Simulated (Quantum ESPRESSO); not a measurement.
**AlCr2: orders under biaxial strain**

Wanted: the trend of the moments of AlCr2 with biaxial strain.

Method: PBEsol; plane waves with GBRV 1.5 PBEsol potentials, no spin-orbit coupling, in Quantum ESPRESSO 7.5.

**1. The structure**

Symmetry: I4/mmm, No. 139, tetragonal system. The conventional cell has a = 2.931 Å, b = 2.931 Å, c = 8.626 Å, α = 90.00°, β = 90.00°, γ = 90.00°. Al has 10 Cr at 2.61 to 2.72 Å nearest. Nearest to Cr lie 4 Cr at 2.36 Å and 5 Al at 2.61 to 2.72 Å. Farther neighbours are not listed.

The cell comes from Materials Project 2023-11-01, a database of computed structures, and need not be the stable phase.

**2. Biaxial 0.94, ferro ++**

Lengths in the Cartesian xy plane scale by the factor; z is kept. Atoms keep their fractional places. Seeded atoms are those given a starting moment.

File pw.in:

```
&CONTROL
  calculation = 'scf'
  prefix = 'pwscf'
  outdir = './tmp'
  pseudo_dir = './pseudo'
  disk_io = 'nowf'
  tprnfor = .true.
  tstress = .true.
/
&SYSTEM
  ibrav = 0
  celldm(1) = 8
  nat = 3
  ntyp = 2
  ecutwfc = 40
  ecutrho = 280
  nbnd = 26
  occupations = 'smearing'
  smearing = 'fd'
  degauss = 0.00999582
  nspin = 2
  starting_magnetization(1) = 0
  starting_magnetization(2) = 0.1786
/
&ELECTRONS
  conv_thr = 6d-09
  electron_maxstep = 150
  mixing_beta = 0.3
/
ATOMIC_SPECIES
Al     26.9815 al_pbesol_v1.uspp.F.UPF
Cr     51.9961 cr_pbesol_v1.5.uspp.F.UPF
CELL_PARAMETERS alat
  -0.3253792537592    0.3253792537592    1.0187613359333
   0.3253792537592   -0.3253792537592    1.0187613359333
   0.3253792537592    0.3253792537592   -1.0187613359333
ATOMIC_POSITIONS crystal
Al      0.0000000000    0.0000000000    0.0000000000
Cr      0.3154927300    0.3154927300    0.0000000000
Cr      0.6845072700    0.6845072700    0.0000000000
K_POINTS automatic
14 14 14 0 0 0
```

Command:

```console
OMP_NUM_THREADS=1 mpirun -n 4 pw.x -nk 4 -in pw.in > pw.out
```

The log of the run:

```text
Program PWSCF v.7.5 starts

     Message from routine setup:
     using ibrav=0 with symmetry is DISCOURAGED, use correct ibrav instead

     K-points division:     npool     =       4
     Subspace diagonalization in iterative solution of the eigenvalue problem:

     bravais-lattice index     =            0
     lattice parameter (alat)  =       8.0000  a.u.
     unit-cell volume          =     220.8931 (a.u.)^3
     number of atoms/cell      =            3
     number of atomic types    =            2
     number of electrons       =        31.00
     number of Kohn-Sham states=           26
     kinetic-energy cutoff     =      40.0000  Ry
     charge density cutoff     =     280.0000  Ry
     scf convergence threshold =      6.0E-09
     mixing beta               =       0.3000
     number of iterations used =            8  plain     mixing
     Exchange-correlation= SLA  PW   PSX  PSC
                           (   1   4  10   8   0   0   0)

     celldm(1)=   8.000000  celldm(2)=   0.000000  celldm(3)=   0.000000
     celldm(4)=   0.000000  celldm(5)=   0.000000  celldm(6)=   0.000000

     crystal axes: (cart. coord. in units of alat)
               a(1) = (  -0.325379   0.325379   1.018761 )
               a(2) = (   0.325379  -0.325379   1.018761 )
               a(3) = (   0.325379   0.325379  -1.018761 )

     reciprocal axes: (cart. coord. in units 2 pi/alat)
               b(1) = ( -0.000000  1.536668  0.490792 )
               b(2) = (  1.536668 -0.000000  0.490792 )
               b(3) = (  1.536668  1.536668  0.000000 )

     PseudoPot. # 1 for Al read from file:
     al_pbesol_v1.uspp.F.UPF
     Pseudo is Ultrasoft + core correction, Zval =  3.0

     PseudoPot. # 2 for Cr read from file:
     cr_pbesol_v1.5.uspp.F.UPF
     Pseudo is Ultrasoft + core correction, Zval = 14.0

     atomic species   valence    mass     pseudopotential
     Al                3.00    26.98150     Al( 1.00)
     Cr               14.00    51.99610     Cr( 1.00)

     Starting magnetic structure
     atomic species   magnetization
     Al              0.000
     Cr              0.179

     16 Sym. Ops., with inversion, found

   Cartesian axes

     site n.     atom                  positions (alat units)
         1        Al     tau(   1) = (   0.0000000   0.0000000   0.0000000  )
         2        Cr     tau(   2) = (  -0.0000000  -0.0000000   0.6428236  )
         3        Cr     tau(   3) = (  -0.0000000  -0.0000000   1.3946991  )

     number of k points=   244  Fermi-Dirac smearing, width (Ry)=  0.0100

     Number of k-points >= 100: set verbosity='high' to print them.

     Dense  grid:    17479 G-vectors     FFT dimensions: (  48,  48,  48)

     Smooth grid:     7561 G-vectors     FFT dimensions: (  40,  40,  40)

     Check: negative core charge=   -0.000007
     Generating pointlists ...
     new r_m :   0.2451 (alat units)  1.9609 (a.u.) for type    1
     new r_m :   0.2194 (alat units)  1.7554 (a.u.) for type    2

     Initial potential from superposition of free atoms

     starting charge      28.9976, renormalised to      31.0000

     negative rho (up, down):  5.731E-04 3.971E-04
     Starting wfcs are   24 randomized atomic wfcs +    2 random wfcs

     Self-consistent Calculation

     iteration #  1     ecut=    40.00 Ry     beta= 0.30
     Davidson diagonalization with overlap
     ethr =  1.00E-02,  avg # of iterations =  5.6

     negative rho (up, down):  8.574E-04 1.227E-03

     total energy              =    -356.38134238 Ry
     estimated scf accuracy    <       4.94774284 Ry

     total magnetization       =     1.31 Bohr mag/cell
     absolute magnetization    =     1.40 Bohr mag/cell

     iteration #  2     ecut=    40.00 Ry     beta= 0.30
     Davidson diagonalization with overlap
     ethr =  1.00E-02,  avg # of iterations =  2.1

     negative rho (up, down):  5.537E-04 1.284E-03

     total energy              =    -357.31307249 Ry
     estimated scf accuracy    <       0.64727541 Ry

     total magnetization       =     1.55 Bohr mag/cell
     absolute magnetization    =     1.68 Bohr mag/cell

     [... further iterations left out ...]

     iteration # 12     ecut=    40.00 Ry     beta= 0.30
     Davidson diagonalization with overlap
     ethr =  1.75E-09,  avg # of iterations =  1.5

     negative rho (up, down):  5.086E-04 5.084E-04

     total energy              =    -357.44664755 Ry
     estimated scf accuracy    <       0.00000006 Ry

     total magnetization       =     0.00 Bohr mag/cell
     absolute magnetization    =     0.00 Bohr mag/cell

     iteration # 13     ecut=    40.00 Ry     beta= 0.30
     Davidson diagonalization with overlap
     ethr =  2.01E-10,  avg # of iterations =  2.0

     negative rho (up, down):  5.086E-04 5.085E-04

     Magnetic moment per site  (integrated on atomic sphere of radius R)
     atom   1 (R=0.245)  charge=  1.4703  magn=  0.0000
     atom   2 (R=0.219)  charge= 11.8612  magn= -0.0001
     atom   3 (R=0.219)  charge= 11.8612  magn= -0.0001

     End of self-consistent calculation

     Number of k-points >= 100: set verbosity='high' to print the bands.

     the Fermi energy is    17.6002 ev

!    total energy              =    -357.44664761 Ry
     estimated scf accuracy    <          5.8E-09 Ry
     smearing contrib. (-TS)   =      -0.01017055 Ry
     internal energy E=F+TS    =    -357.43647706 Ry

     The total energy is F=E-TS. E is the sum of the following terms:
     one-electron contribution =    -181.97544096 Ry
     hartree contribution      =     108.31756546 Ry
     xc contribution           =     -49.22633940 Ry
     ewald contribution        =    -234.55226217 Ry

     total magnetization       =    -0.00 Bohr mag/cell
     absolute magnetization    =     0.00 Bohr mag/cell

     convergence has been achieved in  13 iterations

     negative rho (up, down):  5.086E-04 5.085E-04

     Forces acting on atoms (cartesian axes, Ry/au):

     atom    1 type  1   force =    -0.00000000   -0.00000000   -0.00000000
     atom    2 type  2   force =    -0.00000000    0.00000000    0.01296936
     atom    3 type  2   force =     0.00000000    0.00000000   -0.01296936

     Total force =     0.018341     Total SCF correction =     0.000392

     Computing stress (Cartesian axis) and pressure

     negative rho (up, down):  5.086E-04 5.085E-04
          total   stress  (Ry/bohr**3)                   (kbar)     P=      301.08
   0.00244340  -0.00000000  -0.00000000          359.44       -0.00       -0.00
  -0.00000000   0.00244340   0.00000000           -0.00      359.44        0.00
  -0.00000000  -0.00000000   0.00125333           -0.00       -0.00      184.37

=------------------------------------------------------------------------------=
   JOB DONE.
=------------------------------------------------------------------------------=
```

It took 2.1 min on 4 MPI ranks of Intel Xeon Platinum 8375C at 2.90GHz (Ice Lake), shared host; peak memory 0.52 GiB.

Spin moment in the atom's sphere by atom:

| atom | spin moment in the atom's sphere (μB) |
| --- | --- |
| Al1 | 0.0000 |
| Cr2 | -0.0001 |
| Cr3 | -0.0001 |

This step gave:

```yaml
smearing_term_ts: 0.1384 eV
pressure: 30.11 GPa
magnetization: 0 μB
absolute_magnetization: 0 μB
final_state: non-magnetic
```

**3. Biaxial 0.94, antiferro +-**

pw.in, as its differences from that of step 2:

```diff
@@ -13,6 +13,6 @@
   nat = 3
-  ntyp = 2
+  ntyp = 3
   ecutwfc = 40
   ecutrho = 280
-  nbnd = 26
+  nbnd = 23
   occupations = 'smearing'
@@ -23,2 +23,3 @@
   starting_magnetization(2) = 0.1786
+  starting_magnetization(3) = -0.1786
 /
@@ -31,3 +32,4 @@
 Al     26.9815 al_pbesol_v1.uspp.F.UPF
-Cr     51.9961 cr_pbesol_v1.5.uspp.F.UPF
+Cr1    51.9961 cr_pbesol_v1.5.uspp.F.UPF
+Cr2    51.9961 cr_pbesol_v1.5.uspp.F.UPF
 CELL_PARAMETERS alat
@@ -38,4 +40,4 @@
 Al      0.0000000000    0.0000000000    0.0000000000
-Cr      0.3154927300    0.3154927300    0.0000000000
-Cr      0.6845072700    0.6845072700    0.0000000000
+Cr1     0.3154927300    0.3154927300    0.0000000000
+Cr2     0.6845072700    0.6845072700    0.0000000000
 K_POINTS automatic
```

The log of the run:

```text
     [... lines left out ...]
Program PWSCF v.7.5 starts
     [... lines left out ...]
     number of atoms/cell      =            3
     [... lines left out ...]
     number of electrons       =        31.00
     number of Kohn-Sham states=           23
     kinetic-energy cutoff     =      40.0000  Ry
     charge density cutoff     =     280.0000  Ry
     scf convergence threshold =      6.0E-09
     [... lines left out ...]
      8 Sym. Ops. (no inversion) found
     [... lines left out ...]
     number of k points=   244  Fermi-Dirac smearing, width (Ry)=  0.0100
     [... lines left out ...]
     iteration # 16     ecut=    40.00 Ry     beta= 0.30
     [... lines left out ...]
     Magnetic moment per site  (integrated on atomic sphere of radius R)
     atom   1 (R=0.245)  charge=  1.4703  magn= -0.0000
     atom   2 (R=0.219)  charge= 11.8613  magn=  0.0002
     atom   3 (R=0.219)  charge= 11.8613  magn= -0.0002
     [... lines left out ...]
     the Fermi energy is    17.6001 ev
!    total energy              =    -357.44664761 Ry
     estimated scf accuracy    <          2.8E-09 Ry
     smearing contrib. (-TS)   =      -0.01017057 Ry
     [... lines left out ...]
     total magnetization       =     0.00 Bohr mag/cell
     absolute magnetization    =     0.00 Bohr mag/cell
     convergence has been achieved in  16 iterations
     [... lines left out ...]
     Total force =     0.018309     Total SCF correction =     0.000182
     [... lines left out ...]
          total   stress  (Ry/bohr**3)                   (kbar)     P=      302.02
     [... lines left out ...]
```

The job ended after 2.2 min (4 MPI ranks; peak memory 0.54 GiB).

Spin moment in the atom's sphere by atom:

| atom | spin moment in the atom's sphere (μB) |
| --- | --- |
| Al1 | 0.0000 |
| Cr2 | 0.0002 |
| Cr3 | -0.0002 |

This step gave:

- smearing term TS: 0.1384 eV
- pressure: 30.20 GPa
- magnetization: 0 μB
- absolute magnetization: 0 μB
- final state: non-magnetic

**4. Biaxial 0.94, no spin polarisation**

File pw.in:

```
&CONTROL
  calculation = 'scf'
  prefix = 'pwscf'
  outdir = './tmp'
  pseudo_dir = './pseudo'
  disk_io = 'nowf'
  tprnfor = .true.
  tstress = .true.
/
&SYSTEM
  ibrav = 0
  celldm(1) = 8
  nat = 3
  ntyp = 2
  ecutwfc = 40
  ecutrho = 280
  nbnd = 23
  occupations = 'smearing'
  smearing = 'fd'
  degauss = 0.00999582
/
&ELECTRONS
  conv_thr = 6d-09
  electron_maxstep = 150
  mixing_beta = 0.3
/
ATOMIC_SPECIES
Al     26.9815 al_pbesol_v1.uspp.F.UPF
Cr     51.9961 cr_pbesol_v1.5.uspp.F.UPF
CELL_PARAMETERS alat
  -0.3253792537592    0.3253792537592    1.0187613359333
   0.3253792537592   -0.3253792537592    1.0187613359333
   0.3253792537592    0.3253792537592   -1.0187613359333
ATOMIC_POSITIONS crystal
Al      0.0000000000    0.0000000000    0.0000000000
Cr      0.3154927300    0.3154927300    0.0000000000
Cr      0.6845072700    0.6845072700    0.0000000000
K_POINTS automatic
14 14 14 0 0 0
```

The log of the run:

```text
     [... lines left out ...]
Program PWSCF v.7.5 starts
     [... lines left out ...]
     number of atoms/cell      =            3
     [... lines left out ...]
     number of electrons       =        31.00
     number of Kohn-Sham states=           23
     kinetic-energy cutoff     =      40.0000  Ry
     charge density cutoff     =     280.0000  Ry
     scf convergence threshold =      6.0E-09
     [... lines left out ...]
     16 Sym. Ops., with inversion, found
     [... lines left out ...]
     number of k points=   244  Fermi-Dirac smearing, width (Ry)=  0.0100
     [... lines left out ...]
     iteration # 13     ecut=    40.00 Ry     beta= 0.30
     [... lines left out ...]
     the Fermi energy is    17.6000 ev
!    total energy              =    -357.44664976 Ry
     estimated scf accuracy    <          7.3E-10 Ry
     smearing contrib. (-TS)   =      -0.01017063 Ry
     [... lines left out ...]
     convergence has been achieved in  13 iterations
     [... lines left out ...]
     Total force =     0.018283     Total SCF correction =     0.000024
     [... lines left out ...]
          total   stress  (Ry/bohr**3)                   (kbar)     P=      301.94
     [... lines left out ...]
```

Elapsed: 56 s, on 4 MPI ranks; peak memory 0.39 GiB; 3.7 min of CPU time.

This step gave:

* smearing term TS: 0.1384 eV
* pressure: 30.19 GPa
* final state: non-magnetic (no spin polarisation)

**5. Biaxial 1.06, ferro ++**

pw.in, as its differences from that of step 4:

```diff
@@ -16,3 +16,3 @@
   ecutrho = 280
-  nbnd = 23
+  nbnd = 26
   occupations = 'smearing'
@@ -20,2 +20,5 @@
   degauss = 0.00999582
+  nspin = 2
+  starting_magnetization(1) = 0
+  starting_magnetization(2) = 0.1786
 /
@@ -30,5 +33,5 @@
 CELL_PARAMETERS alat
-  -0.3253792537592    0.3253792537592    1.0187613359333
-   0.3253792537592   -0.3253792537592    1.0187613359333
-   0.3253792537592    0.3253792537592   -1.0187613359333
+  -0.3669170308349    0.3669170308349    1.0187613359333
+   0.3669170308349   -0.3669170308349    1.0187613359333
+   0.3669170308349    0.3669170308349   -1.0187613359333
 ATOMIC_POSITIONS crystal
```

The log of the run:

```text
     [... lines left out ...]
Program PWSCF v.7.5 starts
     [... lines left out ...]
     number of atoms/cell      =            3
     [... lines left out ...]
     number of electrons       =        31.00
     number of Kohn-Sham states=           26
     kinetic-energy cutoff     =      40.0000  Ry
     charge density cutoff     =     280.0000  Ry
     scf convergence threshold =      6.0E-09
     [... lines left out ...]
     16 Sym. Ops., with inversion, found
     [... lines left out ...]
     number of k points=   244  Fermi-Dirac smearing, width (Ry)=  0.0100
     [... lines left out ...]
     iteration # 15     ecut=    40.00 Ry     beta= 0.30
     [... lines left out ...]
     Magnetic moment per site  (integrated on atomic sphere of radius R)
     atom   1 (R=0.264)  charge=  1.5551  magn=  0.0001
     atom   2 (R=0.241)  charge= 12.1230  magn= -0.0003
     atom   3 (R=0.241)  charge= 12.1230  magn= -0.0003
     [... lines left out ...]
     the Fermi energy is    13.4069 ev
!    total energy              =    -357.44749285 Ry
     estimated scf accuracy    <          4.2E-09 Ry
     smearing contrib. (-TS)   =      -0.01201189 Ry
     [... lines left out ...]
     total magnetization       =    -0.00 Bohr mag/cell
     absolute magnetization    =     0.00 Bohr mag/cell
     convergence has been achieved in  15 iterations
     [... lines left out ...]
     Total force =     0.010049     Total SCF correction =     0.000124
     [... lines left out ...]
          total   stress  (Ry/bohr**3)                   (kbar)     P=     -200.18
     [... lines left out ...]
```

It took 2.3 min on 4 MPI ranks; peak memory 0.62 GiB; 9.1 min of CPU time.

Numbers from this step:

```yaml
smearing_term_ts: 0.1634 eV
pressure: -20.02 GPa
magnetization: 0 μB
absolute_magnetization: 0 μB
final_state: non-magnetic
largest_moment: 0 μB
```

**6. The series**

The runs not shown differ from these in the moved quantity alone.

States, by row:

| biaxial | ferro ++ | antiferro +- | no spin polarisation |
| --- | --- | --- | --- |
| 0.94 | non-magnetic | non-magnetic | non-magnetic |
| 0.96 | non-magnetic | non-magnetic | non-magnetic |
| 0.98 | non-magnetic | non-magnetic | non-magnetic |
| 1 | non-magnetic | non-magnetic | non-magnetic |
| 1.02 | non-magnetic | non-magnetic | non-magnetic |
| 1.04 | non-magnetic | antiferromagnetic | non-magnetic |
| 1.06 | non-magnetic | antiferromagnetic | non-magnetic |

The largest site moment by biaxial:

| biaxial (factor) | ferro ++ (μB) | antiferro +- (μB) |
| --- | --- | --- |
| 0.9400 | 1.5e-4 | 1.9e-4 |
| 0.9600 | 1.4e-4 | 3.3e-4 |
| 0.9800 | 5.7e-5 | 3.2e-4 |
| 1.0000 | 1.1e-4 | 1.8e-4 |
| 1.0200 | 8.0e-5 | 0.00152 |
| 1.0400 | 1.9e-4 | 0.467 |
| 1.0600 | 3.4e-4 | 0.910 |

The energy less that of the parallel start by biaxial; values in meV a seeded atom:

| biaxial (factor) | antiferro +- | no spin polarisation |
| --- | --- | --- |
| 0.9400 | 0 | -0.0146 |
| 0.9600 | -8.3e-6 | -0.0148 |
| 0.9800 | -1.4e-5 | -0.0149 |
| 1.0000 | -9.4e-6 | -0.0150 |
| 1.0200 | 9.6e-6 | -0.0151 |
| 1.0400 | -0.632 | -0.0152 |
| 1.0600 | -7.80 | -0.0153 |

Energy over the lowest against biaxial; values in meV an atom:

| biaxial (factor) | ferro ++ | antiferro +- | no spin polarisation |
| --- | --- | --- | --- |
| 0.9400 | 135 | 135 | 135 |
| 0.9600 | 52.2 | 52.2 | 52.2 |
| 0.9800 | 9.07 | 9.07 | 9.06 |
| 1.0000 | 0.00998 | 0.00997 | 0 |
| 1.0200 | 20.2 | 20.2 | 20.2 |
| 1.0400 | 65.2 | 64.8 | 65.2 |
| 1.0600 | 131 | 126 | 131 |

**7. What came out**

```yaml
moment_parallel_start: 5.7e-5 to 3.4e-4 μB
states_met_from_these_starts: antiferromagnetic and non-magnetic
```

**Reading.** The parallel start holds no moment at any point. Some or all runs of the second start lost their moments or typed signs, and their energies are those of the state reached. The largest moment of the start antiferro +- lies between 1.8e-4 and 0.910 μB. Energies are free energies at an electronic temperature of 1580 K, which lowers moments and differences where the moments are itinerant.

[Logs and program files are shortened in this print: banners, set-up blocks, solver, clock and traceback lines can be left out without a mark of their own.]

[Logs are printed without paths, hosts, clocks, repeated set-up lines and the standing remarks that a program may print on its own settings, such as how far it seeks lower states.]

[Hosts, paths, dates, database ids (printed as entryN), source tags and the programs' standing remarks are cut or masked in the printed files.]

[Where a cell is said to come from a database of computed structures, the database is the Materials Project.]
